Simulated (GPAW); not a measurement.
# Core-hole calculation of the Ag L₃ edge in TiAg (P4/mmm), part 3 of 3

What does one-electron theory with a core hole give for the Ag L₃ edge of TiAg (P4/mmm)?

GPAW 26.7.0; X-ray absorption from dipole matrix elements to empty bands, plane-wave PAW PBE.

So far. Step 5 (Spectrum with XCH, Ag atom 1): Main maxima below 30 eV (height): 1.6 eV (1.00), 9.8 eV (1.33), 17.2 eV (1.18) and 23.4 eV (1.48).  Step 6 (Spectrum with FCH, Ag atom 1): Against the first run the r.m.s. difference is 1 %. The highest intensity below 24 eV goes from 23.4 eV (1.48) to 23.6 eV (1.48).

**8. Spectrum with XCH, Ag atom 1**

A smaller cell brings the holes closer; here they are 4.1 Å apart.

Changed against the first core-hole run: supercell atoms from 16 to 4; the field's mesh follows (4×4×4 to 7×7×7).

Input file xas.py:

```python
import numpy as np
from ase import Atoms
from ase.parallel import parprint, paropen
from gpaw import GPAW, PW, FermiDirac, Mixer, MixerDif, setup_paths
from gpaw.test import gen
setup_paths.insert(0, '.')
gen('Ag', name='fch2p', xcname='PBE', corehole=(2, 1, 1), write_xml=True)
from gpaw.mpi import world
world.barrier()

atoms = Atoms('Ag2Ti2',
    cell=[[-2.902, 2.902, 0],
     [-2.902, -2.902, 0],
     [2.902, 0, 4.077]],
    scaled_positions=[[0, 0, 0],
     [0.5, 0.5, 0],
     [0.25, 0.75, 0.5],
     [0.75, 0.25, 0.5]],
    pbc=True)
atoms.calc = calc = GPAW(legacy_gpaw=True, mode=PW(430), xc='PBE', setups={0: 'fch2p'},
    kpts={'size': (7, 7, 7), 'gamma': True}, occupations=FermiDirac(0.1),
    charge=-1, mixer=Mixer(0.1, 5, 50), maxiter=150,
    convergence={'density': 0.0001}, txt='scf.txt')
energy = atoms.get_potential_energy() + calc.get_reference_energy()
ef = calc.get_fermi_level()
out = dict(energy=energy, fermi=ef, forces=atoms.get_forces().tolist())
parprint(f'all-electron energy {energy:.4f} eV, Fermi level {ef:.4f} eV')
ev = np.array([[calc.get_eigenvalues(k, s) for k in range(len(calc.get_ibz_k_points()))] for s in range(calc.get_number_of_spins())])
out['homo'], out['lumo'], out['counts'] = ev[ev < ef].max(), ev[ev > ef].min(), sorted(set((ev < ef).sum((0, 2)).tolist()))
out['filled'] = (ev[:, 0] < ef).sum(1).tolist()

from ase.units import Ha
from gpaw.xas import dipole_matrix_elements
nb = int(calc.get_number_of_electrons() / 2) + 54
top, nb = nb, nb + 8 + nb // 12
nscf = calc.fixed_density(kpts={'size': (7, 7, 7), 'gamma': True}, nbands=nb,
    convergence={'bands': top, 'eigenstates': 1e-5}, maxiter=60, txt='nscf.txt')
cell = atoms.cell.array
ops = [cell.T @ U.T @ np.linalg.inv(cell.T) for U in nscf.wfs.kd.symmetry.op_scc]
E = np.arange(-6, 34, 0.1)
fwhm = np.interp(E, [4, 25], [2.4, 3.5])
Y, X, zero, highest = 0, 0, 1e9, 1e9
for spin in range(nscf.get_number_of_spins()):
    wfs = nscf.wfs
    A = dipole_matrix_elements(wfs.setups[0])
    eps = np.zeros((wfs.kd.nibzkpts, nb))
    d = np.zeros((3, A.shape[1], wfs.kd.nibzkpts, nb), complex)
    for kpt in wfs.kpt_u:
        if kpt.s == spin and 0 in kpt.P_ani:
            eps[kpt.k] = kpt.eps_n * Ha
            d[:, :, kpt.k] = (kpt.weight * wfs.nspins / 2) ** 0.5 * np.inner(A, kpt.P_ani[0])
    world.sum(eps)
    world.sum(d)
    T = np.einsum('amkn,bmkn->abkn', d, d.conj()).real
    T = sum(np.einsum('ai,ijkn,bj->abkn', R, T, R) for R in ops) / len(ops)
    empty = eps > ef
    zero, highest = min(zero, eps[empty].min()), min(highest, eps[:, top - 1].min())
    lines = [(eps, T, empty)] if spin == 0 else lines + [(eps, T, empty)]
for eps, T, empty in lines:
    f = np.einsum('aakn->akn', T).reshape(3, -1)
    x = eps.ravel() - zero
    w = np.interp(x, E, fwhm) / 2.35482
    g = np.exp(-0.5 * ((E[:, None] - x) / w) ** 2) / (w * (2 * np.pi) ** 0.5)
    Y = Y + (f * empty.ravel()) @ g.T
    X = X + (f * ~empty.ravel()) @ g.T
out.update(E=E.round(2).tolist(), xas=Y.tolist(), xes=X.tolist(), zero=zero, valid=highest - zero, nk=len(eps), nb=nb)
for i in range(0, len(E), 10):
    parprint(f'{E[i]:7.2f}', *(f'{v:10.3e}' for v in Y[:, i]))
import json
with paropen('out.json', 'w') as f:
    json.dump(out, f)
```

Started as:

```bash
$ OMP_NUM_THREADS=1 mpirun -n 4 gpaw python xas.py
```

Numbers of over 12 decimals in the logs are rounded to 6 here.

The program printed:

```text
Input parameters:
  charge: -1
  convergence: {density: 0.0001}
  kpts: {gamma: True,
         size: (7, 7, 7)}
  maxiter: 150
  mixer: {backend: pulay,
          beta: 0.1,
          method: separate,
          nmaxold: 5,
          weight: 50}
  mode: {ecut: 430.0,
         name: pw}
  occupations: {fixmagmom: False,
                name: fermi-dirac,
                width: 0.1}
  setups: {0: fch2p}
  xc: PBE

[...]
warnings.warn('Using symmetrized grid: ({},{},{}).\n'.format(*N_c))
<dir> UserWarning: Using symmetrized grid: (24,24,24).

  warnings.warn('Using symmetrized grid: ({},{},{}).\n'.format(*N_c))
<dir> UserWarning: Using symmetrized grid: (24,24,24).

  warnings.warn('Using symmetrized grid: ({},{},{}).\n'.format(*N_c))
all-electron energy -332264.4997 eV, Fermi level 8.9078 eV
[...]
32.00  3.041e-06  3.041e-06  2.925e-06
  33.00  2.981e-06  2.981e-06  2.897e-06
[key lines of the parts left out:]
Converged after 16 iterations.
Dipole moment: (0.000000, -0.000000, -0.000000) |e|*Ang
Free energy:    -25.740281
Fermi level: 8.90780
```

Wall time 79 s (4 MPI ranks of Arm Neoverse N1, shared host); peak memory 0.28 GiB.

These settings depart from the first run's and aren't meant as converged.

The scaled spectrum changes by 3 % r.m.s. The highest intensity below 24 eV goes from 23.4 eV (1.48) to 23.2 eV (1.45).

```tsv
E (eV)	first run	this run
-2.0	0.03	0.03
-0.5	0.35	0.35
1.0	0.92	0.89
2.5	0.84	0.87
4.0	0.53	0.54
5.5	0.64	0.64
7.0	0.92	0.94
8.5	1.22	1.22
10.0	1.32	1.28
11.5	1.24	1.24
13.0	1.13	1.14
14.5	1.04	1.07
16.0	1.09	1.13
17.5	1.18	1.15
19.0	1.00	0.96
20.5	0.96	1.02
22.0	1.30	1.35
23.5	1.48	1.44
25.0	1.34	1.31
26.5	1.12	1.12
28.0	0.98	0.99
29.5	0.99	1.02
31.0	1.04	1.05
```

**9. Spectrum with XCH, Ag atom 1**

This attempt departs from the first core-hole run: mixing parameter to 0.9 and limit of SCF steps to 70.

xas.py, as its differences from that of step 8:

```diff
@@ -10,14 +10,26 @@
 
-atoms = Atoms('Ag2Ti2',
-    cell=[[-2.902, 2.902, 0],
-     [-2.902, -2.902, 0],
-     [2.902, 0, 4.077]],
+atoms = Atoms('Ag8Ti8',
+    cell=[[5.804, 0, 4.077],
+     [0, 5.804, 4.077],
+     [-5.804, 0, 4.077]],
     scaled_positions=[[0, 0, 0],
+     [0.5, 0, 0.5],
+     [0.25, 0, 0.75],
+     [0.25, 0.5, 0.25],
+     [0.75, 0, 0.25],
+     [0, 0.5, 0.5],
+     [0.75, 0.5, 0.75],
      [0.5, 0.5, 0],
+     [0.25, 0.25, 0],
+     [0.75, 0.25, 0.5],
+     [0.5, 0.25, 0.75],
+     [0.5, 0.75, 0.25],
+     [0, 0.25, 0.25],
      [0.25, 0.75, 0.5],
-     [0.75, 0.25, 0.5]],
+     [0, 0.75, 0.75],
+     [0.75, 0.75, 0]],
     pbc=True)
 atoms.calc = calc = GPAW(legacy_gpaw=True, mode=PW(430), xc='PBE', setups={0: 'fch2p'},
-    kpts={'size': (7, 7, 7), 'gamma': True}, occupations=FermiDirac(0.1),
-    charge=-1, mixer=Mixer(0.1, 5, 50), maxiter=150,
+    kpts={'size': (4, 4, 4), 'gamma': True}, occupations=FermiDirac(0.1),
+    charge=-1, mixer=Mixer(0.9, 5, 50), maxiter=70,
     convergence={'density': 0.0001}, txt='scf.txt')
@@ -33,5 +45,5 @@
 from gpaw.xas import dipole_matrix_elements
-nb = int(calc.get_number_of_electrons() / 2) + 54
+nb = int(calc.get_number_of_electrons() / 2) + 206
 top, nb = nb, nb + 8 + nb // 12
-nscf = calc.fixed_density(kpts={'size': (7, 7, 7), 'gamma': True}, nbands=nb,
+nscf = calc.fixed_density(kpts={'size': (3, 3, 3), 'gamma': True}, nbands=nb,
     convergence={'bands': top, 'eigenstates': 1e-5}, maxiter=60, txt='nscf.txt')
```

The program printed:

```text
Input parameters:
  charge: -1
  convergence: {density: 0.0001}
  kpts: {gamma: True,
         size: (4, 4, 4)}
  maxiter: 70
  mixer: {backend: pulay,
          beta: 0.9,
          method: separate,
          nmaxold: 5,
          weight: 50}
  mode: {ecut: 430.0,
         name: pw}
  occupations: {fixmagmom: False,
                name: fermi-dirac,
                width: 0.1}
  setups: {0: fch2p}
  xc: PBE

[...]
*d    :     0.236048
--------------------------------

Diagonalizing with gridspacing h=0.050

state   all-electron     PAW
-------------------------------
5s:      -0.469851    -0.470095
4p:      -2.739812    -2.740288
4d:      -0.763952    -0.764808
*f:                   -0.022195
-------------------------------
all-electron energy -1339251.4006 eV, Fermi level 8.7166 eV
[...]
32.00  3.181e-06  3.181e-06  3.040e-06
  33.00  3.140e-06  3.140e-06  2.998e-06
[key lines of the parts left out:]
Converged after 26 iterations.
Dipole moment: (-0.000000, -0.000000, -0.000000) |e|*Ang
Free energy:    -81.863446
Fermi level: 8.71664
```

The job ended after 11 min (4 MPI ranks; peak memory 0.51 GiB; 43 min of CPU time).

The risk here was that the mixing parameter is far too large, yet the run reaches the same energy as before to within 5 meV: the setting changed the path, not the result.

This run also has another mesh (3×3×3 against 5×5×5), so the 3 % r.m.s. difference can't be laid on the changed setting alone. The highest intensity below 24 eV stays at 23.4 eV.

**10. What the core hole does**

Both curves are counted from their own zero, so only the shift of weight within the empty states shows.

```tsv
E (eV)	no hole	XCH
-2.0	0.05	0.03
-1.0	0.30	0.19
0.0	0.88	0.55
1.0	1.38	0.92
2.0	1.40	0.96
3.0	1.00	0.70
4.0	0.65	0.53
5.0	0.58	0.57
6.0	0.68	0.73
7.0	0.85	0.92
8.0	1.01	1.13
9.0	1.15	1.29
10.0	1.21	1.32
11.0	1.19	1.27
12.0	1.13	1.21
13.0	1.07	1.13
14.0	1.00	1.07
15.0	0.93	1.03
16.0	0.94	1.09
17.0	1.01	1.17
18.0	1.01	1.14
19.0	0.91	1.00
20.0	0.79	0.92
21.0	0.82	1.05
22.0	1.02	1.30
23.0	1.20	1.46
24.0	1.25	1.46
25.0	1.20	1.34
26.0	1.09	1.19
27.0	0.97	1.06
28.0	0.87	0.98
29.0	0.84	0.97
30.0	0.85	1.01
31.0	0.87	1.04
32.0	0.89	1.03
```

With each curve scaled to its own mean, the area from −2 to 6 eV with the hole is 4.8 against 6.5, and the centre of weight from −1 to 20 eV moves by +0.9 eV (first and strongest maxima below 20 eV: 1.6 eV (1.46), 10.0 eV (1.21) and 17.6 eV (1.02) without the hole, 1.6 eV (1.00), 9.8 eV (1.33) and 17.2 eV (1.18) with it): the near-edge weight falls against the higher-lying part.

**11. Outcome**

| Item | Value |
| --- | --- |
| absorber and edge | Ag L₃, atom 1 of the ground-state input (counted from 1) |
| surroundings | 8 Ti at 2.89 Å and 4 Ag at 2.90 Å (cuboctahedral, site symmetry 4/mmm) |
| highest intensity below 24 eV | 23.4 eV above the zero, height 1.48 |

**Reading.** The Ag L₃ edge of atom 1, with 8 Ti at 2.89 Å and 4 Ag at 2.90 Å (cuboctahedral, site symmetry 4/mmm), has its highest intensity of the first 24 eV at 23.4 eV above the zero, 1.5 times the mean level of the first 20 eV (Gaussian full width 2.4 eV up to 4 eV, rising linearly to 3.5 eV at 25 eV). With each curve scaled to its own mean, the area from −2 to 6 eV with the hole is 4.8 against 6.5, and the centre of weight from −1 to 20 eV moves by +0.9 eV (first and strongest maxima below 20 eV: 1.6 eV (1.46), 10.0 eV (1.21) and 17.6 eV (1.02) without the hole, 1.6 eV (1.00), 9.8 eV (1.33) and 17.2 eV (1.18) with it): the near-edge weight falls against the higher-lying part. Changing the core hole to FCH alters the shape by 1 % r.m.s., so the result is insensitive to this choice. A cell with holes 4.1 Å apart changes the curve by 3 % r.m.s. (3 % after the best shift). Only the L₃ part is meant: spin–orbit coupling of the core level isn't computed and the L₂ copy isn't added. The script folds with a Gaussian, whereas the core hole's own line is a Lorentzian, so the onset is too steep and the first peak too high. Lifetime broadening is put in by hand, and intensities beyond about 20 eV depend on it and on the partial waves. The structure is a published determination, not relaxed.

[Banner, clock and machine lines of the logs are left out without a mark of their own.]

[Logs are printed without paths, hosts, clocks, repeated set-up lines and the standing remarks that a program may print on its own settings, such as how far it seeks lower states.]

[Hosts, paths, dates, database ids (printed as entryN), source tags and the programs' standing remarks are cut or masked in the printed files.]

[Lists of maxima count a maximum above −3 eV only where it reaches 4 % of the highest in the window and stands out from its surroundings by 2 % of it (1.5 % where it reaches 55 %); shoulders and weaker maxima are passed over, and of the rest the first, up to two pre-edge ones and the few strongest are named.]
